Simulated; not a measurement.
SnS (Pnma), computed twice by G0W0.

```
Sn S
1.0
    11.20000    0.00000    0.00000
     0.00000    3.98700    0.00000
     0.00000    0.00000    4.33400
Sn S
4 4
Direct
  0.11940 0.25000 0.11980
  0.38060 0.75000 0.61980
  0.61940 0.25000 0.38020
  0.88060 0.75000 0.88020
  0.85080 0.25000 0.47930
  0.64920 0.75000 0.97930
  0.35080 0.25000 0.02070
  0.14920 0.75000 0.52070
```

The cell and positions come from the Crystallography Open Database and are kept as given unless a step says otherwise. PAW set soft_2, made with PBE.

The first (start PBE, 2×4×4 mesh, 1061 empty bands, screening to 180 eV; 1 × NVIDIA H100 80GB HBM3 (shared by 6 runs) with 2 threads of AMD EPYC 7R13 (Zen 3), shared host) gave, on its mesh: starting gap 0.99 eV, G0W0 gap 1.37 eV, RPA ε∞ (mean) 14.34, 55 s.

The second changes start from PBE to PBEsol. What does it give?

It gave: starting gap 0.93 eV, G0W0 gap 1.37 eV, RPA ε∞ (mean) 15.12, 2.4 min. The G0W0 gap moves by +0.002 eV, −0.06 eV from the start and +0.06 eV from the correction. Σc changes by −0.05 eV at the valence top and −0.02 eV at the conduction bottom, and Σx − Vxc between them by +0.03 eV.

Limits: not at the basis limit; no spin-orbit coupling; coarse k mesh.

[Paths, hosts, dates, memory and timing lines, banners, echoed tables and standing remarks are left out of the program output.]

[Logs are printed without paths, hosts, clocks, repeated set-up lines and the standing remarks that a program may print on its own settings, such as how far it seeks lower states.]

[Runs of the session that timed out or met a known fault of the program may be left out.]

[Cells called generated may have been cut or substituted from an entry of the Crystallography Open Database or the Materials Project.]

[Hosts, paths, dates, database ids (printed as entryN), source tags and the programs' standing remarks are cut or masked in the printed files.]
